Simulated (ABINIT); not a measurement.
## Zero-point renormalisation of the gap of BP by perturbation theory

How far do phonons shift the band edges of BP, and how fast does the sum over wavevectors converge?

Method: DFT LDA, scalar-relativistic, plane waves, PseudoDojo norm-conserving pseudopotentials, in ABINIT 10.8.3.

## Step 1: The structure

Symmetry: P6_3mc, No. 186, hexagonal system. Conventional cell: a = 3.188 Å, b = 3.188 Å, c = 5.290 Å, α = 90.00°, β = 90.00°, γ = 120.00°. B has 4 P at 1.96 to 1.98 Å nearest. Nearest to P lie 4 B at 1.96 to 1.98 Å. Farther neighbours are not listed.

## Step 2: Relaxation

Gaps and masses hang on the geometry, which is therefore relaxed at this level first.

relax.abi reads:

```
# relaxation
ionmov 2
optcell 2
ecutsm 0.5
dilatmx 1.08
ntime 40
tolmxf 2.0d-06
tolvrs 1.0d-14
prtwf 0
prtden 0
chksymtnons 0

# basis, mesh and filling
ecut 38.0
ngkpt 6 6 4
nshiftk 1
shiftk 0.0 0.0 0.0
istwfk *1
occopt 1
nband 8
nstep 100
diemac 9.0
prtebands 0
prtgsr 0

# cell and atoms
acell 3*1.0 Angstrom
rprim 
    3.18831564 0.0 0.0
    -1.59415782 2.76116234 0.0
    0.0 0.0 5.29007353
ntypat 2
znucl 5 15
natom 4
typat 1 1 2 2
xred 
    0.66666667 0.33333333 0.50040734
    0.33333333 0.66666667 0.00040734
    0.66666667 0.33333333 0.87459266
    0.33333333 0.66666667 0.37459266
pp_dirpath "./pseudo"
pseudos "B.upf, P.upf"
```

Launch:

```bash
> OMP_NUM_THREADS=1 mpirun -n 4 abinit relax.abi > relax.log
```

Numbers of over 12 decimals in the logs are rounded to 6 here.

The log of the run:

```text
- input  file    -> relax.abi
- output file    -> relax.abo
- root for input  files -> relaxi
- root for output files -> relaxo

 Symmetries : space group P6_3 m c (#186); Bravais hP (primitive hexag.)
================================================================================
 Values of the parameters that define the memory need of the present run
     intxc =       0    ionmov =       2      iscf =       7    lmnmax =       6
[...]
xangst      1.5788001034E+00  9.1152066484E-01  2.6193246454E+00
[...]
xcart      2.9834998029E+00  1.7225244146E+00  4.9498062147E+00
[...]
xred      6.6666666667E-01  3.3333333333E-01  5.0034987240E-01
[...]
6.6666666667E-01  3.3333333333E-01  8.7465012760E-01
                       3.3333333333E-01  6.6666666667E-01  3.7465012760E-01
            znucl        5.00000   15.00000

================================================================================
[key lines of the parts left out:]
pressure_GPa:   2.8435E-06
Total energy (etotal) [Ha]= -1.98897889248287E+01
```

The job ended after 49 s (4 MPI ranks of Arm Neoverse V1, shared host; peak memory 0.09 GiB; 3.2 min of CPU time).

Relaxation path:

```csv
step,energy less that of the first step (eV),largest force (eV/Å),volume (Å³)
1,0.0000,0.0212,46.57
2,-0.0164,0.0080,45.87
3,-0.0216,0.0029,45.18
4,-0.0217,0.0015,45.20
5,-0.0217,0.0009,45.20
6,-0.0217,0.0000,45.20
7,-0.0217,0.0000,45.20
8,-0.0217,0.0000,45.20
```

```csv
"conventional cell, symmetrised",before,after,change
a (Å),3.188,3.158,-1.0 %
b (Å),3.188,3.158,-1.0 %
c (Å),5.290,5.235,-1.0 %
volume (Å³/atom),11.64,11.30,-2.9 %
```

The relaxed structure:

```xyz
4
Lattice="3.1576 0.0000 0.0000 -1.5788 2.7346 0.0000 0.0000 0.0000 5.2350" Properties=species:S:1:pos:R:3 pbc="T T T"
B     1.5788    0.9115    2.6193
B     0.0000    1.8230    0.0018
P     1.5788    0.9115    4.5788
P     0.0000    1.8230    1.9613
```

Numbers from this step:

| Quantity | Value |
| --- | --- |
| free energy | -541.2287 eV |
| volume per atom | 11.30 Å³ |
| pressure | 2.84e-6 GPa |

The cell shrank by 2.9 % in volume.

## Step 3: Ground state

The ground state, with its potential written out for the Sternheimer part of the self-energy.

gs.abi reads:

```
# ground state
tolvrs 1.0d-16
prtden 1
prtwf 1

# basis, mesh and filling
ecut 38.0
ngkpt 8 8 4
nshiftk 1
shiftk 0.0 0.0 0.0
istwfk *1
occopt 1
nband 8
nstep 100
diemac 9.0
prtebands 0
prtgsr 0

# cell and atoms
acell 3*1.0 Angstrom
rprim 
    3.157600209 0.0 0.0
    -1.578800105 2.734561996 0.0
    0.0 0.0 5.23498614
ntypat 2
znucl 5 15
natom 4
typat 1 1 2 2
xred 
    0.6666666667 0.3333333333 0.5003498724
    0.3333333333 0.6666666667 0.0003498724
    0.6666666667 0.3333333333 0.8746501276
    0.3333333333 0.6666666667 0.3746501276
pp_dirpath "./pseudo"
pseudos "B.upf, P.upf"

prtpot 1
```

Launch:

```bash
> OMP_NUM_THREADS=1 mpirun -n 4 abinit gs.abi > gs.log
```

The log of the run:

```text
- input  file    -> gs.abi
- output file    -> gs.abo
- root for input  files -> gsi
- root for output files -> gso

 Symmetries : space group P6_3 m c (#186); Bravais hP (primitive hexag.)
================================================================================
 Values of the parameters that define the memory need of the present run
     intxc =       0    ionmov =       0      iscf =       7    lmnmax =       6
     lnmax =       6     mgfft =      60  mpssoang =       3    mqgrid =    3001
[...]
xangst      1.5788001043E+00  9.1152066533E-01  2.6193246472E+00
[...]
xcart      2.9834998047E+00  1.7225244156E+00  4.9498062180E+00
[...]
xred      6.6666666667E-01  3.3333333333E-01  5.0034987240E-01
[...]
6.6666666667E-01  3.3333333333E-01  8.7465012760E-01
                       3.3333333333E-01  6.6666666667E-01  3.7465012760E-01
            znucl        5.00000   15.00000

================================================================================
[key lines of the parts left out:]
pressure_GPa:  -1.2577E-01
```

Run time: 10 s. Hardware: 4 MPI ranks; peak memory 0.08 GiB.

This step gave:

```yaml
free_energy: -541.2479 eV
pressure: -0.1258 GPa
```

The run ends at a pressure of -0.13 GPa, with forces up to 0.011 eV/Å.

## Step 4: Linear response on the coarse mesh

Phonons and first-order potentials on the 4×4×2 mesh, with the field response for the long-range dipole terms.

dfpt.abi reads:

```
ndtset 9

# common to the responses
getwfk_filepath "gso_WFK"
nqpt 1
kptopt 3
rfphon 1
rfatpol 1 4
rfdir 1 1 1
tolvrs 1.0d-08
prtpot 1
prtwf 0
prepgkk 0

# d/dk
qpt1 0.0 0.0 0.0
kptopt1 2
rfphon1 0
rfelfd1 2
iscf1 -3
tolvrs1 0.0
tolwfr1 1.0d-18
prtwf1 1
prtpot1 0

# zone centre: displacements and field
qpt2 0.0 0.0 0.0
kptopt2 2
rfelfd2 3
getddk2 1

# the other wavevectors
qpt3 0.25 0.0 0.0
qpt4 0.5 0.0 0.0
qpt5 0.25 0.25 0.0
qpt6 0.0 0.0 0.5
qpt7 0.25 0.0 0.5
qpt8 0.5 0.0 0.5
qpt9 0.25 0.25 0.5
getwfq_filepath3 "gso_WFK"
getwfq_filepath4 "gso_WFK"
getwfq_filepath5 "gso_WFK"
getwfq_filepath6 "gso_WFK"
getwfq_filepath7 "gso_WFK"
getwfq_filepath8 "gso_WFK"
getwfq_filepath9 "gso_WFK"

# basis, mesh and filling
ecut 38.0
ngkpt 8 8 4
nshiftk 1
shiftk 0.0 0.0 0.0
istwfk *1
occopt 1
nband 8
nstep 100
diemac 9.0
prtebands 0
prtgsr 0

# cell and atoms
acell 3*1.0 Angstrom
rprim 
    3.157600209 0.0 0.0
    -1.578800105 2.734561996 0.0
    0.0 0.0 5.23498614
ntypat 2
znucl 5 15
natom 4
typat 1 1 2 2
xred 
    0.6666666667 0.3333333333 0.5003498724
    0.3333333333 0.6666666667 0.0003498724
    0.6666666667 0.3333333333 0.8746501276
    0.3333333333 0.6666666667 0.3746501276
pp_dirpath "./pseudo"
pseudos "B.upf, P.upf"
```

Launch:

```bash
> OMP_NUM_THREADS=1 mpirun -n 4 abinit dfpt.abi > dfpt.log
```

The log of the run:

```text
- input  file    -> dfpt.abi
- output file    -> dfpt.abo
- root for input  files -> dfpti
- root for output files -> dfpto

 DATASET    1 : space group P6_3 m c (#186); Bravais hP (primitive hexag.)
================================================================================
 Values of the parameters that define the memory need for DATASET  1 (RF).
     intxc =       0      iscf =      -3    lmnmax =       6     lnmax =       6
     mgfft =      60  mpssoang =       3    mqgrid =    3001     natom =       4
[...]
[...]
                       outvars : Printing only first  50 k-points.
           xangst      1.5788001043E+00  9.1152066533E-01  2.6193246472E+00
[...]
xcart      2.9834998047E+00  1.7225244156E+00  4.9498062180E+00
[...]
xred      6.6666666667E-01  3.3333333333E-01  5.0034987240E-01
[...]
6.6666666667E-01  3.3333333333E-01  8.7465012760E-01
                       3.3333333333E-01  6.6666666667E-01  3.7465012760E-01
            znucl        5.00000   15.00000

================================================================================
```

Run time: 34 min. Hardware: 4 MPI ranks; peak memory 0.19 GiB; 2.2 h of CPU time.

ε∞:

```
9.25 0.00 0.00
0.00 9.25 0.00
0.00 0.00 9.35
```

The principal values of the ε∞ are 9.25, 9.25 and 9.35.

## Step 5: Bands for the sum, k-mesh 4×4×2

The sum over wavevectors needs wavefunctions at k + q, with a few empty bands.

nscf4_18.abi reads:

```
# bands on the mesh of the sum
iscf -2
getden_filepath "gso_DEN"
tolwfr 1.0d-16
nbdbuf 4
prtwf 1

# basis, mesh and filling
ecut 38.0
ngkpt 4 4 2
nshiftk 1
shiftk 0.0 0.0 0.0
istwfk *1
occopt 1
nband 22
nstep 100
diemac 9.0
prtebands 0
prtgsr 0

# cell and atoms
acell 3*1.0 Angstrom
rprim 
    3.157600209 0.0 0.0
    -1.578800105 2.734561996 0.0
    0.0 0.0 5.23498614
ntypat 2
znucl 5 15
natom 4
typat 1 1 2 2
xred 
    0.6666666667 0.3333333333 0.5003498724
    0.3333333333 0.6666666667 0.0003498724
    0.6666666667 0.3333333333 0.8746501276
    0.3333333333 0.6666666667 0.3746501276
pp_dirpath "./pseudo"
pseudos "B.upf, P.upf"
```

Launch:

```bash
> OMP_NUM_THREADS=1 mpirun -n 4 abinit nscf4_18.abi > nscf4_18.log
```

The log of the run:

```text
- input  file    -> nscf4_18.abi
- output file    -> nscf4_18.abo
- root for input  files -> nscf4_18i
- root for output files -> nscf4_18o

 Symmetries : space group P6_3 m c (#186); Bravais hP (primitive hexag.)
================================================================================
 Values of the parameters that define the memory need of the present run
     intxc =       0    ionmov =       0      iscf =      -2    lmnmax =       6
     lnmax =       6     mgfft =      60  mpssoang =       3    mqgrid =    3001
[...]
0.09375    0.18750
           xangst      1.5788001043E+00  9.1152066533E-01  2.6193246472E+00
[...]
xcart      2.9834998047E+00  1.7225244156E+00  4.9498062180E+00
[...]
xred      6.6666666667E-01  3.3333333333E-01  5.0034987240E-01
[...]
6.6666666667E-01  3.3333333333E-01  8.7465012760E-01
                       3.3333333333E-01  6.6666666667E-01  3.7465012760E-01
            znucl        5.00000   15.00000

================================================================================
```

Run time: 6.2 s. Hardware: 4 MPI ranks; peak memory 0.07 GiB.

This step gave:

```
gap on the mesh of this run : 1.087 eV
```

## Step 6: The electron–phonon self-energy, k-mesh 4×4×2, fine mesh 4×4×2

The Fan–Migdal and Debye–Waller terms at the band edges. High empty bands enter by the Sternheimer equation, and the divergence of polar coupling at the zone centre is integrated analytically.

eph_q4.abi reads:

```
# electron-phonon self-energy
optdriver 7
eph_task 4
getddb_filepath "merged_DDB"
getdvdb_filepath "merged_DVDB"
getwfk_filepath "nscf4_18o_WFK"
getpot_filepath "gso_POT"
ddb_ngqpt 4 4 2
eph_ngqpt_fine 4 4 2
eph_stern 1
eph_intmeth 1
zcut 0.01 eV
tmesh 0.0 100.0 9
gw_qprange 0
symsigma 1
eph_frohl_ntheta 12
nfreqsp 241
freqspmax 2.4 eV
prtphdos 0
mixprec 1
boxcutmin 1.1
tolwfr 1.0d-14

# basis, mesh and filling
ecut 38.0
ngkpt 4 4 2
nshiftk 1
shiftk 0.0 0.0 0.0
istwfk *1
occopt 1
nband 18
nstep 100
diemac 9.0
prtebands 0
prtgsr 0

# cell and atoms
acell 3*1.0 Angstrom
rprim 
    3.157600209 0.0 0.0
    -1.578800105 2.734561996 0.0
    0.0 0.0 5.23498614
ntypat 2
znucl 5 15
natom 4
typat 1 1 2 2
xred 
    0.6666666667 0.3333333333 0.5003498724
    0.3333333333 0.6666666667 0.0003498724
    0.6666666667 0.3333333333 0.8746501276
    0.3333333333 0.6666666667 0.3746501276
pp_dirpath "./pseudo"
pseudos "B.upf, P.upf"
```

mrgddb.in reads:

```
merged_DDB
merged
8
dfpto_DS2_DDB
dfpto_DS3_DDB
dfpto_DS4_DDB
dfpto_DS5_DDB
dfpto_DS6_DDB
dfpto_DS7_DDB
dfpto_DS8_DDB
dfpto_DS9_DDB
```

mrgdv.in reads:

```
merged_DVDB
merged
40
dfpto_DS2_POT1
dfpto_DS2_POT3
dfpto_DS2_POT7
dfpto_DS2_POT9
dfpto_DS3_POT1
dfpto_DS3_POT2
dfpto_DS3_POT3
dfpto_DS3_POT7
dfpto_DS3_POT8
dfpto_DS3_POT9
dfpto_DS4_POT1
dfpto_DS4_POT2
dfpto_DS4_POT3
dfpto_DS4_POT7
dfpto_DS4_POT8
dfpto_DS4_POT9
dfpto_DS5_POT1
dfpto_DS5_POT3
dfpto_DS5_POT7
dfpto_DS5_POT9
dfpto_DS6_POT1
dfpto_DS6_POT3
dfpto_DS6_POT7
dfpto_DS6_POT9
dfpto_DS7_POT1
dfpto_DS7_POT2
dfpto_DS7_POT3
dfpto_DS7_POT7
dfpto_DS7_POT8
dfpto_DS7_POT9
dfpto_DS8_POT1
dfpto_DS8_POT2
dfpto_DS8_POT3
dfpto_DS8_POT7
dfpto_DS8_POT8
dfpto_DS8_POT9
dfpto_DS9_POT1
dfpto_DS9_POT3
dfpto_DS9_POT7
dfpto_DS9_POT9
```

Launch:

```bash
> OMP_NUM_THREADS=1 mpirun -n 4 abinit eph_q4.abi > eph_q4.log
```

The log of the run:

```text
- input  file    -> eph_q4.abi
- output file    -> eph_q4.abo
- root for input  files -> eph_q4i
- root for output files -> eph_q4o

 Symmetries : space group P6_3 m c (#186); Bravais hP (primitive hexag.)
================================================================================
 Values of the parameters that define the memory need of the present run
     intxc =       0    ionmov =       0      iscf =       7    lmnmax =       6
     lnmax =       6     mgfft =      32  mpssoang =       3    mqgrid =    3001
[...]
typat      1  1  2  2
           xangst      1.5788001043E+00  9.1152066533E-01  2.6193246472E+00
[...]
xcart      2.9834998047E+00  1.7225244156E+00  4.9498062180E+00
[...]
xred      6.6666666667E-01  3.3333333333E-01  5.0034987240E-01
[...]
6.6666666667E-01  3.3333333333E-01  8.7465012760E-01
                       3.3333333333E-01  6.6666666667E-01  3.7465012760E-01
             zcut      3.67493222E-04 Hartree
            znucl        5.00000   15.00000

================================================================================
```

Run time: 7.5 s. Hardware: 4 MPI ranks; peak memory 0.1 GiB.

Bands 1 to 8 are filled; E_QP and Z are left blank where the level sits near a pole and the linearised equation fails. Self energy, by row:

```csv
T (K),k1,k2,k3,band,E_KS (eV),E_QP (eV),E_QP - E_KS (eV),Re Sigma(E_KS) (eV),Im Sigma(E_KS) (eV),Z,Fan-Migdal (eV),Debye-Waller (eV)
0,0,0,0,7,7.965,7.993,0.028,0.042,0,0.667,-0.788,0.83
0,0,0,0,8,7.965,7.993,0.028,0.042,0,0.667,-0.788,0.83
0,0,0,0,9,10.71,-,-,0.116,-0.143,-,-0.258,0.374
0,0,0,0,10,10.71,-,-,0.116,-0.143,-,-0.258,0.374
300,0,0,0,7,7.965,7.993,0.028,0.045,-0.001,0.63,-1.067,1.112
300,0,0,0,8,7.965,7.993,0.028,0.045,-0.001,0.63,-1.067,1.112
300,0,0,0,9,10.71,-,-,0.138,-0.149,-,-0.387,0.525
300,0,0,0,10,10.71,-,-,0.138,-0.149,-,-0.387,0.525
600,0,0,0,7,7.965,7.997,0.032,0.059,-0.001,0.544,-1.692,1.752
600,0,0,0,8,7.965,7.997,0.032,0.059,-0.001,0.544,-1.692,1.752
600,0,0,0,9,10.71,-,-,0.194,-0.177,-,-0.658,0.851
600,0,0,0,10,10.71,-,-,0.194,-0.177,-,-0.658,0.851
0,0.5,0,0,8,5.856,5.869,0.014,0.025,-0.007,0.549,-0.611,0.636
0,0.5,0,0,9,9.052,9,-0.052,-0.066,-0.002,0.791,-0.235,0.169
300,0.5,0,0,8,5.856,5.878,0.022,0.033,-0.013,0.665,-0.824,0.857
300,0.5,0,0,9,9.052,8.997,-0.055,-0.073,-0.003,0.756,-0.313,0.24
600,0.5,0,0,8,5.856,-,-,0.046,-0.033,-,-1.308,1.355
600,0.5,0,0,9,9.052,8.987,-0.065,-0.097,-0.005,0.667,-0.491,0.394
```

Non-adiabatic Allen-Heine-Cardona theory, fixed cell. Shift of the fundamental gap, on the mass shell against temperature:

```csv
temperature (K),"shift of the fundamental gap, on the mass shell (meV)"
0,-108
100,-108
200,-110
300,-118
400,-129
500,-142
600,-156
700,-173
800,-189
```

## Step 7: Self-energy, k-mesh 8×8×4, fine mesh 8×8×4

A denser mesh for the sum, with the potentials interpolated from the coarse one.

eph_q8.abi, as its differences from eph_q4.abi of step 6:

```diff
@@ -5,6 +5,6 @@
 getdvdb_filepath "merged_DVDB"
-getwfk_filepath "nscf4_18o_WFK"
+getwfk_filepath "nscf8_18o_WFK"
 getpot_filepath "gso_POT"
 ddb_ngqpt 4 4 2
-eph_ngqpt_fine 4 4 2
+eph_ngqpt_fine 8 8 4
 eph_stern 1
@@ -25,3 +25,3 @@
 ecut 38.0
-ngkpt 4 4 2
+ngkpt 8 8 4
 nshiftk 1
```

Launch:

```bash
> OMP_NUM_THREADS=1 mpirun -n 4 abinit eph_q8.abi > eph_q8.log
```

The log of the run:

```text
- input  file    -> eph_q8.abi
- output file    -> eph_q8.abo
- root for input  files -> eph_q8i
- root for output files -> eph_q8o

 Symmetries : space group P6_3 m c (#186); Bravais hP (primitive hexag.)
================================================================================
 Values of the parameters that define the memory need of the present run
     intxc =       0    ionmov =       0      iscf =       7    lmnmax =       6
     lnmax =       6     mgfft =      32  mpssoang =       3    mqgrid =    3001
[...]
typat      1  1  2  2
           xangst      1.5788001043E+00  9.1152066533E-01  2.6193246472E+00
[...]
xcart      2.9834998047E+00  1.7225244156E+00  4.9498062180E+00
[...]
xred      6.6666666667E-01  3.3333333333E-01  5.0034987240E-01
[...]
6.6666666667E-01  3.3333333333E-01  8.7465012760E-01
                       3.3333333333E-01  6.6666666667E-01  3.7465012760E-01
             zcut      3.67493222E-04 Hartree
            znucl        5.00000   15.00000

================================================================================
```

It took 26 s on 4 MPI ranks; peak memory 0.12 GiB; 1.7 min of CPU time.

Bands 1 to 8 are filled; E_QP and Z are left blank where the level sits near a pole and the linearised equation fails. Self energy, by row:

```csv
T (K),k1,k2,k3,band,E_KS (eV),E_QP (eV),E_QP - E_KS (eV),Re Sigma(E_KS) (eV),Im Sigma(E_KS) (eV),Z,Fan-Migdal (eV),Debye-Waller (eV)
0,0,0,0,7,7.965,8.002,0.037,0.041,0,0.907,-0.805,0.846
0,0,0,0,8,7.965,8.002,0.037,0.041,0,0.907,-0.805,0.846
0,0,0,0,9,10.71,-,-,-0.074,-0.108,-,-0.456,0.382
0,0,0,0,10,10.71,-,-,-0.074,-0.108,-,-0.456,0.382
300,0,0,0,7,7.965,8.008,0.043,0.048,-0.001,0.887,-1.127,1.175
300,0,0,0,8,7.965,8.008,0.043,0.048,-0.001,0.887,-1.127,1.175
300,0,0,0,9,10.71,-,-,-0.068,-0.118,-,-0.624,0.557
300,0,0,0,10,10.71,-,-,-0.068,-0.118,-,-0.624,0.557
600,0,0,0,7,7.965,8.022,0.057,0.068,-0.001,0.838,-1.807,1.875
600,0,0,0,8,7.965,8.022,0.057,0.068,-0.001,0.838,-1.807,1.875
600,0,0,0,9,10.71,-,-,-0.061,-0.162,-,-0.976,0.914
600,0,0,0,10,10.71,-,-,-0.061,-0.162,-,-0.976,0.914
0,0.375,0.25,0,8,3.416,3.401,-0.016,-0.028,-0.02,0.558,-0.453,0.425
0,0.375,0.25,0,9,9.035,8.975,-0.059,-0.071,-0.002,0.831,-0.313,0.242
300,0.375,0.25,0,8,3.416,-,-,-0.02,-0.028,-,-0.618,0.597
300,0.375,0.25,0,9,9.035,8.97,-0.065,-0.083,-0.004,0.776,-0.428,0.345
600,0.375,0.25,0,8,3.416,-,-,-0.006,-0.049,-,-0.967,0.961
600,0.375,0.25,0,9,9.035,8.955,-0.08,-0.118,-0.007,0.678,-0.677,0.559
```

Non-adiabatic Allen-Heine-Cardona theory, fixed cell. The shift of the fundamental gap, on the mass shell by temperature:

```csv
temperature (K),"shift of the fundamental gap, on the mass shell (meV)"
0,-112
100,-114
200,-120
300,-131
400,-147
500,-166
600,-186
700,-208
800,-230
```

On the mass shell the zero-point shift moves by -4 meV from the mesh before. The band edge has moved to another point of the mesh, so part of the change comes from another state.

(Part 1 of 3 ends here.)

[Launcher and loader lines and one remark on files are left out of these logs.]

[Logs are printed without paths, hosts, clocks, repeated set-up lines and the standing remarks that a program may print on its own settings, such as how far it seeks lower states.]

[Hosts, paths, dates, database ids (printed as entryN), source tags and the programs' standing remarks are cut or masked in the printed files.]
